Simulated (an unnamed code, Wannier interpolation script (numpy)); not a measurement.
# AgI: Hall response under strain

How sensitive is the Hall response of AgI to the lattice?

Main program and level: unnamed code; LDA, plane waves, spinors with spin–orbit coupling; Wannier interpolation.

The database entry behind the starting cell differs from later determinations by our own check (about 0.3 % short), so it need not match the best structure at ambient conditions.

## (1) Starting point

Symmetry: F-43m, No. 216, cubic system. Conventional cell: a = 6.473 Å, b = 6.473 Å, c = 6.473 Å, α = 90.00°, β = 90.00°, γ = 90.00°. Ag has 4 I at 2.80 Å nearest. Nearest to I lie 4 Ag at 2.80 Å. Farther neighbours and most contacts between anions are not listed.

The cell is taken from the Crystallography Open Database. 

## (2) Self-consistent run, the unnamed code

A spin Hall current needs spin–orbit coupling here, so the states are spinors from the start. The run fixes the density and the energy scale for the windows of the Wannier step. A path through the zone is solved too, as a test for the model.

File input.yaml:

```yaml
crystal:
  lattice:
    - [0.0, 3.2365, 3.2365]
    - [3.2365, 0.0, 3.2365]
    - [3.2365, 3.2365, 0.0]
  atoms:
    - { symbol: Ag, position: [0.0, 0.0, 0.0] }
    - { symbol: I, position: [0.25, 0.25, 0.25] }
kpoints:
  mp_grid: { grid: [6, 6, 6] }
  band_path:
    path:
      - [0.0, 0.0, 0.0]
      - [-0.5, -0.5, 0.0]
      - [-0.375, -0.375, 0.25]
      - [-0.375, 0.0, 0.375]
      - [0.0, 0.0, 0.0]
      - [0.0, 0.0, 0.5]
    npoints: 15
scf:
  occupations: { method: fermi_dirac, width: 0.05 }
  n_extra_bands: 4
  max_iter: 120
hamiltonian:
  xc: lda
magnetization:
  noncollinear: true
  spin_orbit: true
output:
  write_bands: true
  eigenvalues: true
checkpoint:
  write: ck
```

Launch:

```sh
$ dft run input.yaml --threads 2 --pin off --max-ram 5120MiB --backend cpu --events-out ev --progress --plain --runs-dir out
```

Numbers of over 12 decimals in the logs are rounded to 6 here.

What it wrote:

```text
scf.n_extra_bands = 4 over 36 filled bands (N_el = 36.0): the run solves 40 bands
Engine: dft, aarch64-unknown-linux-gnu
Pseudopotentials: kind: paw_fr
Pseudopotential: Ag, paw_fr, valence charge 19, recommended cutoff 420 eV (normal), Ag.paw#standard-fr
Pseudopotential: I, paw_fr, valence charge 17, recommended cutoff 420 eV (normal), I.paw#standard-fr
Functional definition: SPW92
[...]
--- Band table (eV; the first three rows and the last of 16) ---
  k-point 0: bands = [... 32 lower, 6.8708, 6.8708, 6.8708, 6.8708, 7.6906, 7.6906, 12.0716, 12.0716]
  k-point 1: bands = [... 32 lower, 6.2788, 6.2788, 6.6299, 6.6944, 8.6450, 8.6450, 11.9654, 11.9654]
  k-point 2: bands = [... 32 lower, 5.8967, 5.8967, 6.2317, 6.3027, 9.1621, 9.1621, 12.6866, 12.6866]
  k-point 15: bands = [... 32 lower, 4.4628, 4.5170, 4.9749, 4.9893, 10.8004, 11.0106, 11.0257, 11.1063]
[key lines of the parts left out:]
SCF converged after 7 iterations
Magnetization: |M| = 0.0000 μB,  M = (+0.0000, +0.0000, +0.0000) μB
Free energy (F): -14819.468568 eV
Fermi energy:    7.299836 eV
```

Run time: 29 s. Hardware: 2 threads of Arm Neoverse N1, shared host; peak memory 0.51 GiB; 58 s of CPU time.

Read from the output:

| Property | Result |
| --- | --- |
| Fermi energy | 7.300 eV |
| gap, the smaller of mesh and path | 0.82 eV |

The run, held to time reversal, converged; its Fermi energy lies at 7.30 eV on this program's zero.

## (3) Overlaps and projections

Hall sums need up to millions of k-points, far too many to solve directly. Wannier functions carry the Hamiltonian from a coarse mesh to any point. States in the frozen window are kept exactly on the mesh, and the wide outer window gives the s and p orbitals states to project on.

Trial orbitals: Ag 5s, Ag 4d, I 5s and I 5p (20 spinor functions). The windows are counted from 7.28 eV, midway between the highest filled and the lowest empty state of the run before: outer to 10.0 eV above it, frozen to 0.1 eV.

input.yaml, the sections that differ from step 2:

```yaml
kpoints:
  mp_grid: { grid: [6, 6, 6] }
checkpoint:
  read: ck
output:
  wannier:
    kmesh: [4, 4, 4]
    projections:
      - { species: Ag, l: s, shell: 5 }
      - { species: Ag, l: d, shell: 4 }
      - { species: I, l: s, shell: 5 }
      - { species: I, l: p, shell: 5 }
    seedname: w
    disentanglement: { window: [-6.46, 17.28], frozen_window: [-6.46, 7.34] }
# crystal, scf, hamiltonian, magnetization: as in step 2
```

What it wrote:

```text
[...]
Crystal: 2 atoms, lattice volume = 67.804 Å³
Basis set: ecut = 420 eV, 1363 PW (Γ)
Bands: 40, of which v1, the nominal top of the filled ones, is band 36 counted from 1 (35 counted from 0)
Symmetry: 24 space group operations + 24 with time reversal
[...]
k-points: 16 of 216 (time reversal used)
Projection manifold: j_resolved (fully-relativistic pseudo-atomic orbitals)
[...]
--- Band table (eV; the first three rows and the last of 16) ---
  k-point 0: bands = [... 32 lower, 6.8708, 6.8708, 6.8708, 6.8708, 7.6906, 7.6906, 12.0716, 12.0716]
  k-point 1: bands = [... 32 lower, 6.2787, 6.2787, 6.6298, 6.6943, 8.6450, 8.6450, 11.9654, 11.9654]
  k-point 2: bands = [... 32 lower, 5.8967, 5.8967, 6.2316, 6.3026, 9.1621, 9.1621, 12.6866, 12.6866]
  k-point 15: bands = [... 32 lower, 4.4628, 4.5170, 4.9749, 4.9892, 10.8004, 11.0106, 11.0257, 11.1062]
[key lines of the parts left out:]
SCF converged after 3 iterations
Magnetization: |M| = 0.0000 μB,  M = (+0.0000, +0.0000, +0.0000) μB
Free energy (F): -14819.468568 eV
Fermi energy:    7.299827 eV
```

It took 24 s on 2 threads; peak memory 0.53 GiB.

The run wrote the overlaps, projections and energies for the next step.

## (4) Berry-phase sums

Now the model is summed over the zone. Several meshes show the convergence; the finer ones use the symmetry of the state to skip equivalent points.

A script picks the subspace from the projections, lowers the spread by a short descent, and takes spin and orbital operators from the orthonormalised projections. Pairs of states closer than 0.02 eV are damped in the spin and orbital sums (the key broadening serves the optics alone). Meshes are rounded to multiples of the Wannier mesh, and the results are averaged over the point group, which imposes its zeros and equalities. The tops of the windows are set anew from the energies on the Wannier mesh. 

File berry.in:

```
seed = w
model = projections
fermi_energy = 7.28069
temperature = 300
threads = 2
meshes = 28 28 28  56 56 56  84 84 84
reduce_mesh = true
outer_window = -6.46 15.89
frozen_window = -6.46 7.59
subspace_iterations = 15
spread_steps = 150
start = atomic
broadening = 0.05
plane = -0.5 -0.5 -0.0  1 0 0  0 1 0
plane_points = 61
bands_file = bands.tsv
path = 0 0 0  -0.5 -0.5 0  -0.375 -0.375 0.25  -0.375 0 0.375  0 0 0  0 0 0.5
check_window = 0.72
```

Launch:

```sh
$ python berry.py berry.in
```

What it wrote:

```text
Wannier interpolation of Berry-phase quantities

 bands 50, functions 20, k-points 64 (4 4 4), neighbours 8
 states in the outer window: 24 to 31; frozen: 18 to 18
 subspace: Omega_I = 22.6338 A^2 after 15 iterations; least singular value of the projections 4.95e-01; spread descent 13 steps; share on the trial orbitals 0.9925
 total spread 28.4124 A^2
   n      centre (A)                     spread (A^2)
   1    0.0000    0.0000    0.0000     2.7662
   2    0.0000    0.0000    0.0000     2.7662
   3    0.0000    0.0000    0.0000     0.7384
   4    0.0000    0.0000    0.0000     0.7384
   5    0.0000    0.0000    0.0000     0.7649
   6    0.0000    0.0000    0.0000     0.7649
[...]
sums are averaged over 48 operations of the point group (24 with time reversal)

 bands on the path within 0.72 eV of the Fermi level: miss against the run's own, r.m.s. 133.8 meV, largest 409 meV (103 levels)
 model ready after 2 s

 anomalous Hall conductivity at the Fermi level (S/cm)
   mesh            T = 0: yz          zx          xy    |  T: yz          zx          xy       seconds   points summed
   28   28   28          0.0         0.0         0.0  |         0.0         0.0         0.0      15.3     21952
   56   56   56          0.0         0.0         0.0  |         0.0         0.0         0.0       4.8      6656
   84   84   84          0.0         0.0         0.0  |         0.0         0.0         0.0      12.9     18304
 mesh 28 28 28: spin Hall z:xy x:yz y:zx     -11.6     -11.6     -11.6; orbital     -91.3     -91.3     -91.3; Nernst   0.000   0.000   0.000
 mesh 56 56 56: spin Hall z:xy x:yz y:zx     -11.6     -11.6     -11.6; orbital     -91.3     -91.3     -91.3; Nernst   0.000   0.000   0.000
 mesh 84 84 84: spin Hall z:xy x:yz y:zx     -11.6     -11.6     -11.6; orbital     -91.3     -91.3     -91.3; Nernst   0.000   0.000   0.000
 largest part removed by the averaging on the shifted mesh 28 28 28 (noise of model and mesh): ahc 0, shc 0, ohc 0

 at the Fermi level, T = 300 K: states below 18.000, density of states 0.000 /eV a cell
[...]
plasma energies xx yy zz (eV):    0.000    0.000    0.000
[...]
spin Hall conductivity ((hbar/e) S/cm); rows current, columns field
   x         0.0        0.0        0.0
             0.0        0.0      -11.6
             0.0       11.6        0.0
   y         0.0        0.0       11.6
             0.0        0.0        0.0
           -11.6        0.0        0.0
   z         0.0      -11.6        0.0
            11.6        0.0        0.0
             0.0        0.0        0.0
 orbital (atom-centred) Hall conductivity ((hbar/e) S/cm); rows current, columns field
   x         0.0        0.0        0.0
             0.0        0.0      -91.3
             0.0       91.3        0.0
   y         0.0        0.0       91.3
             0.0        0.0        0.0
           -91.3        0.0        0.0
   z         0.0      -91.3        0.0
            91.3        0.0        0.0
             0.0        0.0        0.0
[...]
curvature map on 61 x 61 points: largest |Omega| x y z (A^2)        1.2        1.2        0.0

 done after 38 s
```

Run time: 38 s. Hardware: 2 threads; peak memory 0.15 GiB; 71 s of CPU time.

The model misses the run's bands near the Fermi energy by more than 50 meV r.m.s. or 400 meV, so its sums are not taken as properties.

This step gave:

```yaml
least_singular_value_of_the_projections: 0.4950
miss_along_the_path_near_the_fermi_energy_r_m_s: 0.1338 eV
miss_along_the_path_near_the_fermi_energy_largest: 0.4090 eV
```

## (5) The state with spin–orbit coupling, the unnamed code

The cell is changed (axial strain +0.040, counted from the unstrained cell), and the chain is run anew.

The cell differs from the one that the last finished run ended in (a 4.577 → 4.626 Å, b 4.577 → 4.488 Å, c 4.577 → 4.626 Å, α 60.0 → 61.0°, β 60.0 → 58.0°, γ 60.0 → 61.0°).

input.yaml, the sections that differ from step 3:

```yaml
crystal:
  lattice:
    - [0.0, 3.36596, 3.17364936]
    - [3.17364936, 0.0, 3.17364936]
    - [3.17364936, 3.36596, 0.0]
  atoms:
    - { symbol: Ag, position: [0.0, 0.0, 0.0] }
    - { symbol: I, position: [0.25, 0.25, 0.25] }
kpoints:
  mp_grid: { grid: [6, 6, 6] }
  band_path:
    path:
      - [0.0, 0.0, 0.0]
      - [0.5, 0.5, 0.0]
      - [0.75, 0.5, 0.25]
      - [0.5, 0.0, 0.0]
      - [0.0, 0.0, 0.0]
      - [0.5, 0.0, 0.5]
    npoints: 15
output:
  write_bands: true
  eigenvalues: true
checkpoint:
  write: ck
# scf, hamiltonian, magnetization: as in step 3
```

Launch:

```sh
$ dft run input.yaml --threads 2 --pin off --max-ram 5120MiB --backend cpu --events-out ev --progress --plain --runs-dir out
```

What it wrote:

```text
[...]
Crystal: 2 atoms, lattice volume = 67.804 Å³
Basis set: ecut = 420 eV, 1339 PW (Γ)
Bands: 40, of which v1, the nominal top of the filled ones, is band 36 counted from 1 (35 counted from 0)
Symmetry: 8 space group operations + 8 with time reversal
[...]
k-points: 30 of 216 (time reversal used)
Projection manifold: j_resolved (fully-relativistic pseudo-atomic orbitals)
[...]
--- Band table (eV; the first three rows and the last of 30) ---
  k-point 0: bands = [... 32 lower, 6.8188, 6.8188, 6.9023, 6.9023, 7.6813, 7.6813, 12.0839, 12.0839]
  k-point 1: bands = [... 32 lower, 6.2407, 6.2901, 6.6256, 6.6917, 8.6363, 8.6413, 11.9156, 11.9693]
  k-point 2: bands = [... 32 lower, 5.8757, 5.8913, 6.2363, 6.3068, 9.1479, 9.1495, 12.4815, 12.4860]
  k-point 29: bands = [... 32 lower, 4.6450, 4.6450, 5.0861, 5.0861, 10.1344, 10.1344, 10.5906, 10.5906]
[key lines of the parts left out:]
SCF converged after 7 iterations
Magnetization: |M| = 0.0000 μB,  M = (+0.0000, +0.0000, +0.0000) μB
Free energy (F): -14819.463513 eV
Fermi energy:    7.297629 eV
```

Elapsed: 37 s, on 2 threads; peak memory 0.54 GiB; 74 s of CPU time.

This step gave:

```
Fermi energy                      : 7.298 eV
gap, the smaller of mesh and path : 0.779 eV
```

The run, held to time reversal, converged; its Fermi energy lies at 7.30 eV on this program's zero.

## (6) The Wannier set

The Wannier step is made anew for this run.

Trial orbitals: Ag 5s, Ag 4d, I 5s and I 5p (20 spinor functions). The windows are counted from the Fermi energy of the run before: outer to 10.0 eV above it, frozen to 0.0 eV.

input.yaml, the sections that differ from step 5:

```yaml
kpoints:
  mp_grid: { grid: [6, 6, 6] }
checkpoint:
  read: ck
output:
  wannier:
    kmesh: [4, 4, 4]
    projections:
      - { species: Ag, l: s, shell: 5 }
      - { species: Ag, l: d, shell: 4 }
      - { species: I, l: s, shell: 5 }
      - { species: I, l: p, shell: 5 }
    seedname: w
    disentanglement: { window: [-6.46, 17.29], frozen_window: [-6.46, 7.33] }
# crystal, scf, hamiltonian, magnetization: as in step 5
```

What it wrote:

```text
[...]
Crystal: 2 atoms, lattice volume = 67.804 Å³
Basis set: ecut = 420 eV, 1339 PW (Γ)
Bands: 40, of which v1, the nominal top of the filled ones, is band 36 counted from 1 (35 counted from 0)
Symmetry: 8 space group operations + 8 with time reversal
[...]
k-points: 30 of 216 (time reversal used)
Projection manifold: j_resolved (fully-relativistic pseudo-atomic orbitals)
[...]
--- Band table (eV; the first three rows and the last of 30) ---
  k-point 0: bands = [... 32 lower, 6.8188, 6.8188, 6.9022, 6.9022, 7.6813, 7.6813, 12.0839, 12.0839]
  k-point 1: bands = [... 32 lower, 6.2406, 6.2900, 6.6255, 6.6916, 8.6363, 8.6413, 11.9156, 11.9693]
  k-point 2: bands = [... 32 lower, 5.8756, 5.8912, 6.2362, 6.3068, 9.1479, 9.1495, 12.4815, 12.4860]
  k-point 29: bands = [... 32 lower, 4.6450, 4.6450, 5.0860, 5.0860, 10.1344, 10.1344, 10.5906, 10.5906]
[key lines of the parts left out:]
SCF converged after 3 iterations
Magnetization: |M| = 0.0000 μB,  M = (+0.0000, +0.0000, +0.0000) μB
Free energy (F): -14819.463513 eV
Fermi energy:    7.297587 eV
```

Run time: 38 s. Hardware: 2 threads; peak memory 0.54 GiB.

The run wrote the overlaps, projections and energies for the next step.

## (7) Interpolation on dense meshes

The script again builds its own model from the overlaps and sums it.

File berry.in:

```
seed = w
model = projections
fermi_energy = 7.29176
temperature = 300
threads = 2
meshes = 28 28 28  56 56 56  84 84 84
reduce_mesh = true
outer_window = -6.46 17.18
frozen_window = -6.46 7.58
subspace_iterations = 15
spread_steps = 150
start = atomic
broadening = 0.05
plane = -0.0 -0.5 -0.5  0 1 0  0 0 1
plane_points = 61
bands_file = bands.tsv
path = 0 0 0  0.5 0.5 0  0.75 0.5 0.25  0.5 -0 0  0 0 0  0.5 0 0.5
check_window = 0.69
```

Launch:

```sh
$ python berry.py berry.in
```

What it wrote:

```text
Wannier interpolation of Berry-phase quantities

 bands 52, functions 20, k-points 64 (4 4 4), neighbours 10
 states in the outer window: 28 to 32; frozen: 18 to 18
 subspace: Omega_I = 22.5485 A^2 after 15 iterations; least singular value of the projections 4.94e-01; spread descent 13 steps; share on the trial orbitals 0.9922
 total spread 28.2910 A^2
   n      centre (A)                     spread (A^2)
   1    0.0000    0.0000    0.0000     2.7346
   2    0.0000    0.0000    0.0000     2.7346
   3    0.0000    0.0000    0.0000     0.7375
   4    0.0000    0.0000    0.0000     0.7375
   5    0.0000    0.0000    0.0000     0.7615
   6    0.0000    0.0000    0.0000     0.7615
[...]
sums are averaged over 16 operations of the point group (8 with time reversal)

 bands on the path within 0.69 eV of the Fermi level: miss against the run's own, r.m.s. 132.5 meV, largest 386 meV (92 levels)
 model ready after 3 s

 anomalous Hall conductivity at the Fermi level (S/cm)
   mesh            T = 0: yz          zx          xy    |  T: yz          zx          xy       seconds   points summed
   28   28   28          0.0         0.0         0.0  |         0.0         0.0         0.0      15.0     21952
   56   56   56          0.0         0.0         0.0  |         0.0         0.0         0.0      10.7     15616
   84   84   84          0.0         0.0         0.0  |         0.0         0.0         0.0      32.0     46464
 mesh 28 28 28: spin Hall z:xy x:yz y:zx     -12.4     -12.5     -12.1; orbital     -74.7    -106.9     -93.4; Nernst   0.000   0.000   0.000
 mesh 56 56 56: spin Hall z:xy x:yz y:zx     -12.4     -12.5     -12.1; orbital     -74.7    -106.9     -93.4; Nernst   0.000   0.000   0.000
 mesh 84 84 84: spin Hall z:xy x:yz y:zx     -12.4     -12.5     -12.1; orbital     -74.7    -106.9     -93.4; Nernst   0.000   0.000   0.000
 largest part removed by the averaging on the shifted mesh 28 28 28 (noise of model and mesh): ahc 0, shc 0, ohc 0

 at the Fermi level, T = 300 K: states below 18.000, density of states 0.000 /eV a cell
[...]
plasma energies xx yy zz (eV):    0.000    0.000    0.000
[...]
spin Hall conductivity ((hbar/e) S/cm); rows current, columns field
   x         0.0        0.0        0.0
             0.0        0.0      -12.5
             0.0       12.4        0.0
   y         0.0        0.0       12.1
             0.0        0.0        0.0
           -12.1        0.0        0.0
   z         0.0      -12.4        0.0
            12.5        0.0        0.0
             0.0        0.0        0.0
 orbital (atom-centred) Hall conductivity ((hbar/e) S/cm); rows current, columns field
   x         0.0        0.0        0.0
             0.0        0.0     -106.9
             0.0       74.7        0.0
   y         0.0        0.0       93.4
             0.0        0.0        0.0
           -93.4        0.0        0.0
   z         0.0      -74.7        0.0
           106.9        0.0        0.0
             0.0        0.0        0.0
[...]
curvature map on 61 x 61 points: largest |Omega| x y z (A^2)        1.2        1.5        1.0

 done after 62 s
```

Elapsed: 63 s, on 2 threads; peak memory 0.18 GiB.

The model misses the run's bands near the Fermi energy by more than 50 meV r.m.s. or 400 meV, so its sums are not taken as properties.

Numbers from this step:

| Item | Value |
| --- | --- |
| least singular value of the projections | 0.4944 |
| miss along the path near the Fermi energy, r.m.s. | 0.1325 eV |
| miss along the path near the Fermi energy, largest | 0.3860 eV |

## (8) Self-consistent run, the unnamed code

The cell is changed (volume strain -0.060, counted from the unstrained cell), and the chain is run anew.

The cell differs from the one that the last finished run ended in (a 4.626 → 4.484 Å, c 4.626 → 4.484 Å, α 61.0 → 60.0°, β 58.0 → 60.0°, γ 61.0 → 60.0°; other edges change by under 0.2 %).

input.yaml, the sections that differ from step 6:

```yaml
crystal:
  lattice:
    - [0.0, 3.17043044, 3.17043044]
    - [3.17043044, 0.0, 3.17043044]
    - [3.17043044, 3.17043044, 0.0]
  atoms:
    - { symbol: Ag, position: [0.0, 0.0, 0.0] }
    - { symbol: I, position: [0.25, 0.25, 0.25] }
kpoints:
  mp_grid: { grid: [6, 6, 6] }
  band_path:
    path:
      - [0.0, 0.0, 0.0]
      - [-0.5, -0.5, 0.0]
      - [-0.375, -0.375, 0.25]
      - [-0.375, 0.0, 0.375]
      - [0.0, 0.0, 0.0]
      - [0.0, 0.0, 0.5]
    npoints: 15
output:
  write_bands: true
  eigenvalues: true
checkpoint:
  write: ck
# scf, hamiltonian, magnetization: as in step 6
```

Launch:

```sh
$ dft run input.yaml --threads 2 --pin off --max-ram 5120MiB --backend cpu --events-out ev --progress --plain --runs-dir out
```

What it wrote:

```text
[...]
Crystal: 2 atoms, lattice volume = 63.736 Å³
Basis set: ecut = 420 eV, 1243 PW (Γ)
Bands: 40, of which v1, the nominal top of the filled ones, is band 36 counted from 1 (35 counted from 0)
Symmetry: 24 space group operations + 24 with time reversal
[...]
k-points: 16 of 216 (time reversal used)
Projection manifold: j_resolved (fully-relativistic pseudo-atomic orbitals)
[...]
--- Band table (eV; the first three rows and the last of 16) ---
  k-point 0: bands = [... 32 lower, 7.8350, 7.8350, 7.8350, 7.8350, 8.6561, 8.6561, 12.9191, 12.9191]
  k-point 1: bands = [... 32 lower, 7.2041, 7.2041, 7.5653, 7.6331, 9.6431, 9.6431, 12.8613, 12.8613]
  k-point 2: bands = [... 32 lower, 6.7796, 6.7796, 7.1202, 7.1942, 10.1114, 10.1114, 13.6002, 13.6002]
  k-point 15: bands = [... 32 lower, 5.1674, 5.2191, 5.7314, 5.7454, 11.7664, 11.8706, 11.9577, 12.1327]
[key lines of the parts left out:]
SCF converged after 7 iterations
Magnetization: |M| = 0.0000 μB,  M = (+0.0000, +0.0000, +0.0000) μB
Free energy (F): -14819.494061 eV
Fermi energy:    8.263966 eV
```

The job ended after 28 s (2 threads; peak memory 0.49 GiB).

Numbers from this step:

```yaml
fermi_energy: 8.264 eV
gap_the_smaller_of_mesh_and_path: 0.821 eV
```

The run, held to time reversal, converged; its Fermi energy lies at 8.26 eV on this program's zero.

(Part 1 of 2 ends here.)

[Logs and program files are shortened in this print: banners, set-up blocks, solver, clock and traceback lines can be left out without a mark of their own.]

[Logs are printed without paths, hosts, clocks, repeated set-up lines and the standing remarks that a program may print on its own settings, such as how far it seeks lower states.]

[Hosts, paths, dates, database ids (printed as entryN), source tags and the programs' standing remarks are cut or masked in the printed files.]

[Where a cell is said to come from a database of computed structures, the database is the Materials Project.]

[Lattice constants of own cells that a recipe calls measured were typed without a cited source.]
